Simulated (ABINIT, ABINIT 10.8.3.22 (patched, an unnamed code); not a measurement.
# How the form of the self-energy moves the gap of NaCl (Fm-3m)

How much does the gap of NaCl (Fm-3m) depend on the approximation to the self-energy?

Program: ABINIT 10.8.3.22 (patched build). Level of theory: PBE and many-body steps on it, plane waves. Results are calculated unless marked as measured.

The database entry behind the starting cell differs from later determinations by our own check (an axis about 0.4 % short against later determinations), so it need not match the best structure at ambient conditions.

**1. Starting point**

The structure is cubic, space group Fm-3m (No. 225). The conventional cell has a = 5.620 Å, b = 5.620 Å, c = 5.620 Å, α = 90.00°, β = 90.00°, γ = 90.00°. Na has 6 Cl at 2.81 Å nearest. Nearest to Cl lie 6 Na at 2.81 Å. Farther neighbours and most contacts between anions are not listed.

The cell and positions come from the Crystallography Open Database and are kept as given unless a step says otherwise.

**2. Empty states on the mesh, 4×4×4 mesh, 88 bands**

This step: ABINIT 10.8.3.22 (patched build); DFT, PBE, plane waves, norm-conserving pseudopotentials.

The sums over transitions need many empty states on a uniform mesh; this step solves for them.

Contents of run.abi:

```
acell 3*1.0 Angstrom
rprim 
  0.000000000000 2.810000000000 2.810000000000
  2.810000000000 0.000000000000 2.810000000000
  2.810000000000 2.810000000000 0.000000000000
ntypat 2
znucl 11 17
natom 2
typat 1 2
xred 
  0.000000000000 0.000000000000 0.000000000000
  0.500000000000 0.500000000000 0.500000000000
pp_dirpath "pseudos"
pseudos "Na.upf, Cl.upf"
ecut 38
ngkpt 4 4 4
nshiftk 1
shiftk 0 0 0
kptopt 1
chksymbreak 0
iscf -2
irdden 1
istwfk *1
nband 88
nbdbuf 8
tolwfr 1e-09
nstep 60
prtvol 0
indata_prefix "in"
outdata_prefix "out"
tmpdata_prefix "tmp"
```

Started as:

```console
$ abinit run.abi > log
```

Numbers of over 12 decimals in the logs are rounded to 6 here.

What it wrote:

```text
.Version 10.8.3.22 of ABINIT. v10.8.2 released Aug 2026.

 Symmetries : space group Fm -3 m (#225); Bravais cF (face-center cubic)
[... echo of the input left out ...]
== DATASET  1 ==================================================================
-   mpi_nproc: 1, omp_nthreads: -1 (-1 if OMP is not activated)

--- !DatasetInfo
iteration_state: {dtset: 1, }
dimensions: {natom: 2, nkpt: 8, mband: 88, nsppol: 1, nspinor: 1, nspden: 1, mpw: 3383, }
cutoff_energies: {ecut:  38.0, pawecutdg:  -1.0, }
[...]
2.80427    2.88683    2.90839    2.90839    2.90839    2.91871    2.91871    2.91871
   3.02479    3.02479    3.02479    3.04581    3.10904    3.10905    3.18257    3.18592
 prteigrs : prtvol=0 or 1, do not print more k-points.

== END DATASET(S) ==============================================================
================================================================================

 -outvars: echo values of variables after computation  --------
            nband          88
             nkpt           8
          spgroup         225
 [... the other variables as echoed above ...]

 Calculation completed.
```

It took 47 s on 1 MPI rank of Intel Xeon Platinum 8375C at 2.90GHz (Ice Lake), shared host; peak memory 0.1 GiB.

This step gave:

```
gap                                                           : 5.150 eV
k of the valence top                                          : 0, 0, 0
k of the conduction bottom                                    : 0, 0, 0
least direct gap                                              : 5.150 eV
k points computed                                             : 8
lowest point of the top converged band, above the valence top : 76.1511 eV
```

On this mesh the gap is 5.150 eV.

The density comes from a self-consistent run that is not shown.

**3. Screening, 4×4×4 mesh, 37 bands, screening to 114.3 eV**

The RPA dielectric matrix is built and inverted for each q.

This step: RPA screening on PBE, plane waves, norm-conserving pseudopotentials.

Edit run.abi of step 2 so:

```diff
@@ -20,10 +20,11 @@
 chksymbreak 0
-iscf -2
-irdden 1
 istwfk *1
-nband 88
-nbdbuf 8
-tolwfr 1e-09
-nstep 60
-prtvol 0
+occopt 1
+irdwfk 1
+optdriver 3
+nband 37
+ecuteps 4.2
+inclvkb 2
+awtr 1
+symchi 1
 indata_prefix "in"
```

Started as:

```console
$ abinit run.abi > log
```

What it wrote:

```text
.Version 10.8.3.22 of ABINIT. v10.8.2 released Aug 2026.

 Symmetries : space group Fm -3 m (#225); Bravais cF (face-center cubic)
[... echo of the input left out ...]
== DATASET  1 ==================================================================
-   mpi_nproc: 1, omp_nthreads: -1 (-1 if OMP is not activated)

--- !DatasetInfo
iteration_state: {dtset: 1, }
dimensions: {natom: 2, nkpt: 8, mband: 37, nsppol: 1, nspinor: 1, nspden: 1, mpw: 3383, }
cutoff_energies: {ecut:  38.0, pawecutdg:  -1.0, }
electrons: {nelect:   1.60000000E+01, charge:   0.00000000E+00, occopt:   1.00000000E+00, tsmear:   1.00000000E-02, }

 SCREENING: Calculation of the susceptibility and dielectric matrices

 Based on a program developped by R.W. Godby, V. Olevano, G. Onida, and L. Reining.
 Incorporated in ABINIT by V. Olevano, G.-M. Rignanese, and M. Torrent.
.Using double precision arithmetic ; gwpc =  8

[... cell and pseudopotentials left out ...]
--------------------------------------------------------------------------------

 ==== K-mesh for the wavefunctions ====
 Number of points in the irreducible wedge :     8
[... list of points left out ...]
 Together with 48 symmetry operations and time-reversal symmetry
 yields    64 points in the full Brillouin Zone.

 ==== Q-mesh for the screening function ====
 Number of points in the irreducible wedge :     8
[... list of points left out ...]
 Together with 48 symmetry operations and time-reversal symmetry
 yields    64 points in the full Brillouin Zone.

 setmesh: FFT mesh size selected  =    27x   27x   27
          total number of points  =        19683

 vcoul_init : cutoff-mode = AUXILIARY_FUNCTION
 q-points for optical limit:   1
     1)      0.000010    0.000020    0.000030

- screening: taking advantage of time-reversal symmetry
- Maximum band index for partially occupied states nbvw = 8
- Remaining bands to be divided among processors   nbcw = 29
- Number of bands treated by each node ~29

 Number of electrons calculated from density =   16.0000; Expected =   16.0000
 average of density, n =  0.053429
 r_s =    1.6471
 omega_plasma =   22.2968 [eV]

 calculating chi0 at frequencies [eV] :
  1    0.000000E+00    0.000000E+00
  2    0.000000E+00    2.229681E+01

--------------------------------------------------------------------------------
  q-point number  1        q = ( 0.000000, 0.000000, 0.000000) [r.l.u.]
--------------------------------------------------------------------------------
[... chi0 elements left out ...]
 For q-point:  0.000010 0.000020 0.000030
  dielectric constant =   2.3604
  dielectric constant without local fields =   2.7744

  Average fulfillment of the sum rule on Im[epsilon] for q-point    1 :     35.73  [%]
[... wings left out ...]
  q-point number  2        q = ( 0.250000, 0.000000, 0.000000) [r.l.u.]
--------------------------------------------------------------------------------
[... chi0 elements left out ...]
  Average fulfillment of the sum rule on Im[epsilon] for q-point    2 :     49.23  [%]

 [... 6 further q-points ...]
```

Wall time 11 s (1 MPI rank); peak memory 0.19 GiB.

Numbers from this step:

* ε∞ with local fields, on this mesh, along the program's q direction: 2.360
* the same without local fields: 2.774
* plasma frequency: 22.30 eV
* plane waves in the screening matrix: 113

Local fields lower ε∞ by 15 %. On a Γ-centred mesh this coarse the value itself is usually too large, while a short band sum pulls it down.

**4. G0W0, Godby-Needs plasmon pole**

The self-energy is evaluated for the states that the input lists, and the levels follow from it, in one-shot runs by the linearised quasiparticle equation.

This step: G0W0 on PBE, plane waves, norm-conserving pseudopotentials.

Edit run.abi of step 3 so:

```diff
@@ -23,8 +23,15 @@
 irdwfk 1
-optdriver 3
+optdriver 4
 nband 37
+gwcalctyp 0
+ecutsigx 38
+symsigma 1
+nkptgw 1
+kptgw 
+  0.0000000000 0.0000000000 0.0000000000
+bdgw 
+  6 12
 ecuteps 4.2
-inclvkb 2
-awtr 1
-symchi 1
+irdscr 1
+ppmodel 1
 indata_prefix "in"
```

Started as:

```console
$ abinit run.abi > log
```

What it wrote:

```text
.Version 10.8.3.22 of ABINIT. v10.8.2 released Aug 2026.

 Symmetries : space group Fm -3 m (#225); Bravais cF (face-center cubic)
[... echo of the input left out ...]
== DATASET  1 ==================================================================
-   mpi_nproc: 1, omp_nthreads: -1 (-1 if OMP is not activated)

--- !DatasetInfo
iteration_state: {dtset: 1, }
dimensions: {natom: 2, nkpt: 8, mband: 37, nsppol: 1, nspinor: 1, nspden: 1, mpw: 3383, }
cutoff_energies: {ecut:  38.0, pawecutdg:  -1.0, }
electrons: {nelect:   1.60000000E+01, charge:   0.00000000E+00, occopt:   1.00000000E+00, tsmear:   1.00000000E-02, }

 SIGMA: Calculation of the GW corrections

 Based on a program developped by R.W. Godby, V. Olevano, G. Onida, and L. Reining.
 Incorporated in ABINIT by V. Olevano, G.-M. Rignanese, and M. Torrent.
.Using double precision arithmetic ; gwpc =  8

[... cell and pseudopotentials left out ...]
--------------------------------------------------------------------------------

 ==== K-mesh for the wavefunctions ====
 Number of points in the irreducible wedge :     8
[... list of points left out ...]
 Together with 48 symmetry operations and time-reversal symmetry
 yields    64 points in the full Brillouin Zone.

 ==== Q-mesh for screening function ====
 Number of points in the irreducible wedge :     8
[... list of points left out ...]
 Together with 48 symmetry operations and time-reversal symmetry
 yields    64 points in the full Brillouin Zone.

 vcoul_init : cutoff-mode = AUXILIARY_FUNCTION
 q-points for optical limit:   1
     1)      0.000010    0.000020    0.000030
 setmesh: FFT mesh size selected  =    45x   45x   45
          total number of points  =        91125

 Number of electrons calculated from density =   16.0000; Expected =   16.0000
 average of density, n =  0.053429
 r_s =    1.6471
 omega_plasma =   22.2968 [eV]

 === KS Band Gaps ===
  >>>> For spin  1
   Minimum direct gap =   5.1497 [eV], located at k-point      :   0.0000  0.0000  0.0000
   Fundamental gap    =   5.1497 [eV], Top of valence bands at :   0.0000  0.0000  0.0000
                                       Bottom of conduction at :   0.0000  0.0000  0.0000
 SIGMA fundamental parameters:
 PLASMON POLE MODEL  1
 number of plane-waves for SigmaX                 3383
 number of plane-waves for SigmaC and W            113
 number of plane-waves for wavefunctions          3383
 number of bands                                    37
 number of independent spin polarizations            1
 number of spinorial components                      1
 number of k-points in IBZ                           8
 number of q-points in IBZ                           8
 number of symmetry operations                      48
 number of k-points in BZ                           64
 number of q-points in BZ                           64
 number of frequencies for dSigma/dE                 9
 frequency step for dSigma/dE [eV]                0.25
 number of omega for Sigma on real axis              0
 max omega for Sigma on real axis  [eV]           0.00
 zcut for avoiding poles [eV]                     0.10

 EPSILON^-1 parameters (SCR file):
 dimension of the eps^-1 matrix on file            113
 dimension of the eps^-1 matrix used               113
 number of plane-waves for wavefunctions          3383
 number of bands                                    37
 number of q-points in IBZ                           8
 number of frequencies                               2
 number of real frequencies                          1
 number of imag frequencies                          1

 matrix elements of self-energy operator (all in [eV])

 Perturbative Calculation

--- !SelfEnergy_ee
iteration_state: {dtset: 1, }
kpoint     : [   0.000,    0.000,    0.000, ]
spin       : 1
KS_gap     :    5.150
QP_gap     :    7.917
Delta_QP_KS:    2.767
data: !SigmaeeData |
     Band     E0 <VxcDFT>   SigX SigC(E0)      Z dSigC/dE  Sig(E)    E-E0       E
        6  -0.539 -14.493 -18.927   2.387   0.816  -0.226 -16.163  -1.669  -2.208
        7  -0.539 -14.493 -18.927   2.387   0.816  -0.226 -16.163  -1.669  -2.208
        8  -0.539 -14.493 -18.927   2.387   0.816  -0.226 -16.163  -1.669  -2.208
        9   4.611  -8.178  -4.163  -2.748   0.867  -0.154  -7.080   1.098   5.709
       10  10.523  -8.376  -3.599  -2.834   0.860  -0.163  -6.706   1.671  12.194
       11  10.523  -8.376  -3.599  -2.834   0.860  -0.163  -6.706   1.671  12.194
       12  10.523  -8.376  -3.599  -2.834   0.860  -0.163  -6.706   1.671  12.194

== END DATASET(S) ==============================================================
================================================================================

 -outvars: echo values of variables after computation  --------
           etotal      0.0000000000E+00
            nband          37
             nkpt           8
          spgroup         225
 [... the other variables as echoed above ...]

 Calculation completed.
```

Run time: 3.9 s. Hardware: 1 MPI rank; peak memory 0.23 GiB.

Numbers from this step:

```
G0W0 gap on the points computed              : 7.917 eV
starting gap on the mesh                     : 5.150 eV
k of the valence top                         : 0, 0, 0
k of the conduction bottom                   : 0, 0, 0
Z at the valence top                         : 0.816
Z at the conduction bottom                   : 0.867
least direct G0W0 gap on the computed points : 7.917 eV
```

The gap on the mesh goes from 5.15 eV to 7.92 eV, a correction of +2.77 eV.

**5. G0W0, Hybertsen-Louie plasmon pole**

Edit run.abi of step 4 so:

```diff
@@ -35,3 +35,3 @@
 irdscr 1
-ppmodel 1
+ppmodel 2
 indata_prefix "in"
```

Started as:

```console
$ abinit run.abi > log
```

What it wrote:

```text
.Version 10.8.3.22 of ABINIT. v10.8.2 released Aug 2026.

 Symmetries : space group Fm -3 m (#225); Bravais cF (face-center cubic)
[... echo of the input left out ...]
== DATASET  1 ==================================================================
-   mpi_nproc: 1, omp_nthreads: -1 (-1 if OMP is not activated)

--- !DatasetInfo
iteration_state: {dtset: 1, }
dimensions: {natom: 2, nkpt: 8, mband: 37, nsppol: 1, nspinor: 1, nspden: 1, mpw: 3383, }
cutoff_energies: {ecut:  38.0, pawecutdg:  -1.0, }
electrons: {nelect:   1.60000000E+01, charge:   0.00000000E+00, occopt:   1.00000000E+00, tsmear:   1.00000000E-02, }

 SIGMA: Calculation of the GW corrections

 Based on a program developped by R.W. Godby, V. Olevano, G. Onida, and L. Reining.
 Incorporated in ABINIT by V. Olevano, G.-M. Rignanese, and M. Torrent.
.Using double precision arithmetic ; gwpc =  8

[... cell and pseudopotentials left out ...]
--------------------------------------------------------------------------------

 ==== K-mesh for the wavefunctions ====
 Number of points in the irreducible wedge :     8
[... list of points left out ...]
 Together with 48 symmetry operations and time-reversal symmetry
 yields    64 points in the full Brillouin Zone.

 ==== Q-mesh for screening function ====
 Number of points in the irreducible wedge :     8
[... list of points left out ...]
 Together with 48 symmetry operations and time-reversal symmetry
 yields    64 points in the full Brillouin Zone.

 vcoul_init : cutoff-mode = AUXILIARY_FUNCTION
 q-points for optical limit:   1
     1)      0.000010    0.000020    0.000030
 setmesh: FFT mesh size selected  =    45x   45x   45
          total number of points  =        91125

 Number of electrons calculated from density =   16.0000; Expected =   16.0000
[...]
number of q-points in BZ                           64
 number of frequencies for dSigma/dE                 9
 frequency step for dSigma/dE [eV]                0.25
 number of omega for Sigma on real axis              0
 max omega for Sigma on real axis  [eV]           0.00
 zcut for avoiding poles [eV]                     0.10

 EPSILON^-1 parameters (SCR file):
 dimension of the eps^-1 matrix on file            113
 dimension of the eps^-1 matrix used               113
 number of plane-waves for wavefunctions          3383
 number of bands                                    37
 number of q-points in IBZ                           8
 number of frequencies                               2
 number of real frequencies                          1
 number of imag frequencies                          1

 matrix elements of self-energy operator (all in [eV])

 Perturbative Calculation

--- !SelfEnergy_ee
iteration_state: {dtset: 1, }
kpoint     : [   0.000,    0.000,    0.000, ]
spin       : 1
KS_gap     :    5.150
QP_gap     :    7.971
Delta_QP_KS:    2.821
data: !SigmaeeData |
     Band     E0 <VxcDFT>   SigX SigC(E0)      Z dSigC/dE  Sig(E)    E-E0       E
        6  -0.539 -14.493 -18.927   2.119   0.890  -0.123 -16.553  -2.060  -2.599
        7  -0.539 -14.493 -18.927   2.119   0.890  -0.123 -16.553  -2.060  -2.599
        8  -0.539 -14.493 -18.927   2.119   0.890  -0.123 -16.553  -2.060  -2.599
        9   4.611  -8.178  -4.163  -3.173   0.905  -0.105  -7.416   0.761   5.372
       10  10.523  -8.376  -3.599  -3.021   0.906  -0.104  -6.786   1.591  12.114
       11  10.523  -8.376  -3.599  -3.021   0.906  -0.104  -6.786   1.591  12.114
       12  10.523  -8.376  -3.599  -3.021   0.906  -0.104  -6.786   1.591  12.114

== END DATASET(S) ==============================================================
================================================================================

 -outvars: echo values of variables after computation  --------
           etotal      0.0000000000E+00
            nband          37
             nkpt           8
          spgroup         225
 [... the other variables as echoed above ...]

 Calculation completed.
```

Run time: 4 s. Hardware: 1 MPI rank; peak memory 0.24 GiB.

Numbers from this step:

```yaml
g0w0_gap_on_the_points_computed: 7.971 eV
starting_gap_on_the_mesh: 5.150 eV
k_of_the_valence_top: 0, 0, 0
k_of_the_conduction_bottom: 0, 0, 0
z_at_the_valence_top: 0.89
z_at_the_conduction_bottom: 0.905
least_direct_g0w0_gap_on_the_computed_points: 7.971 eV
```

Against G0W0 in ABINIT (4×4×4 mesh, 37 bands, screening to 114.3 eV, Godby-Needs plasmon pole), the gap moves by +0.054 eV.

**6. G0W0, von der Linden-Horsch plasmon pole**

Edit run.abi of step 5 so:

```diff
@@ -35,3 +35,3 @@
 irdscr 1
-ppmodel 2
+ppmodel 3
 indata_prefix "in"
```

Started as:

```console
$ abinit run.abi > log
```

What it wrote:

```text
.Version 10.8.3.22 of ABINIT. v10.8.2 released Aug 2026.

 Symmetries : space group Fm -3 m (#225); Bravais cF (face-center cubic)
[... echo of the input left out ...]
== DATASET  1 ==================================================================
-   mpi_nproc: 1, omp_nthreads: -1 (-1 if OMP is not activated)

--- !DatasetInfo
iteration_state: {dtset: 1, }
dimensions: {natom: 2, nkpt: 8, mband: 37, nsppol: 1, nspinor: 1, nspden: 1, mpw: 3383, }
cutoff_energies: {ecut:  38.0, pawecutdg:  -1.0, }
[...]
10  10.523  -8.376  -3.599  -3.006   0.914  -0.094  -6.757   1.620  12.143
       11  10.523  -8.376  -3.599  -3.006   0.914  -0.094  -6.757   1.620  12.143
       12  10.523  -8.376  -3.599  -3.006   0.914  -0.094  -6.757   1.620  12.143

== END DATASET(S) ==============================================================
================================================================================

 -outvars: echo values of variables after computation  --------
           etotal      0.0000000000E+00
            nband          37
             nkpt           8
          spgroup         225
 [... the other variables as echoed above ...]

 Calculation completed.
```

Run time: 3.5 s. Hardware: 1 MPI rank; peak memory 0.24 GiB.

Numbers from this step:

| Quantity | Value |
| --- | --- |
| G0W0 gap on the points computed | 8.06 eV |
| starting gap on the mesh | 5.150 eV |
| k of the valence top | 0, 0, 0 |
| k of the conduction bottom | 0, 0, 0 |
| least direct G0W0 gap on the computed points | 8.06 eV |

Against G0W0 in ABINIT (4×4×4 mesh, 37 bands, screening to 114.3 eV, Godby-Needs plasmon pole), the gap moves by +0.143 eV.

**7. One-shot COHSEX**

This step: one-shot COHSEX on PBE, plane waves, norm-conserving pseudopotentials.

Edit run.abi of step 6 so:

```diff
@@ -25,3 +25,3 @@
 nband 37
-gwcalctyp 0
+gwcalctyp 7
 ecutsigx 38
@@ -35,3 +35,2 @@
 irdscr 1
-ppmodel 3
 indata_prefix "in"
```

Started as:

```console
$ abinit run.abi > log
```

What it wrote:

```text
.Version 10.8.3.22 of ABINIT. v10.8.2 released Aug 2026.

 Symmetries : space group Fm -3 m (#225); Bravais cF (face-center cubic)
[... echo of the input left out ...]
== DATASET  1 ==================================================================
-   mpi_nproc: 1, omp_nthreads: -1 (-1 if OMP is not activated)

--- !DatasetInfo
iteration_state: {dtset: 1, }
dimensions: {natom: 2, nkpt: 8, mband: 37, nsppol: 1, nspinor: 1, nspden: 1, mpw: 3383, }
cutoff_energies: {ecut:  38.0, pawecutdg:  -1.0, }
[...]
10  10.523  -8.376  -3.599  -4.123   1.000   0.000  -7.722   0.655  11.178
       11  10.523  -8.376  -3.599  -4.123   1.000   0.000  -7.722   0.655  11.178
       12  10.523  -8.376  -3.599  -4.123   1.000   0.000  -7.722   0.655  11.178

== END DATASET(S) ==============================================================
================================================================================

 -outvars: echo values of variables after computation  --------
           etotal      0.0000000000E+00
            nband          37
             nkpt           8
          spgroup         225
 [... the other variables as echoed above ...]

 Calculation completed.
```

It took 3 s on 1 MPI rank; peak memory 0.23 GiB.

Numbers from this step:

```yaml
quasiparticle_gap_on_the_points_computed: 9.356 eV
starting_gap_on_the_mesh: 5.150 eV
k_of_the_valence_top: 0, 0, 0
k_of_the_conduction_bottom: 0, 0, 0
least_direct_quasiparticle_gap_on_the_computed_points: 9.356 eV
```

Against G0W0 in ABINIT (4×4×4 mesh, 37 bands, screening to 114.3 eV, Godby-Needs plasmon pole), the gap moves by +1.439 eV.

(Part 1 of 2 ends here.)

[Paths, hosts, dates, memory and timing lines, banners, echoed tables and standing remarks are left out of the program output.]

[Logs are printed without paths, hosts, clocks, repeated set-up lines and the standing remarks that a program may print on its own settings, such as how far it seeks lower states.]

[Runs of the session that timed out or met a known fault of the program may be left out.]

[Hosts, paths, dates, database ids (printed as entryN), source tags and the programs' standing remarks are cut or masked in the printed files.]

[G0W0 gaps are taken among the corrected bands and points alone; a level outside them can change the order at an edge.]

[Where the unnamed code stands beside ABINIT at settings called matched, ABINIT's density can come from a denser mesh and the files from another edition; pairs whose starting gaps differed by over 0.03 eV were left out, so agreement reads better than it is.]
